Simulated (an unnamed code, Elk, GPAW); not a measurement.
BeS (F-43m):

```
S Be
1.0
     0.00000    2.42500    2.42500
     2.42500    0.00000    2.42500
     2.42500    2.42500    0.00000
S Be
1 1
Direct
  0.75000 0.75000 0.75000
  0.00000 0.00000 0.00000
```

How large are the leading components of χ(2) far below the gap, by density functional theory with LDA and PBE, without spin-orbit coupling?

By program:

| component | Elk, PBE, without local fields, mesh 12×12×12 (pm/V) | GPAW, LDA, without local fields, mesh 10×10×10 (pm/V) | unnamed code, PBE, with local fields (pm/V) |
| --- | --- | --- | --- |
| xyz | 5.7 | 3.7 | 5.2 |

Sizes are given without sign. The space group F-43m has no centre of inversion. The columns differ in physics, since local fields as a rule lower χ(2), and sums over mesh points converge slowly, so differences of tens of per cent are common.

Measured cost of this study's runs, whether or not they are used above (BeS, 2 atoms), on shared hosts:

| program | run | level | k-mesh | cutoff | hardware | wall time |
| --- | --- | --- | --- | --- | --- | --- |
| unnamed code | SCF and bands | PBE | 8×8×8 | 420 eV | 4 threads of Intel Xeon Platinum 8488C (Sapphire Rapids) | 6.5 s |
| unnamed code | dielectric response | PBE | 8×8×8 | 420 eV | 4 threads of Intel Xeon Platinum 8488C (Sapphire Rapids) | 13 s |

Each time is that of one step. Some steps read the files of earlier runs, which need not all be listed here.

[Logs are printed without paths, hosts, clocks, repeated set-up lines and the standing remarks that a program may print on its own settings, such as how far it seeks lower states.]
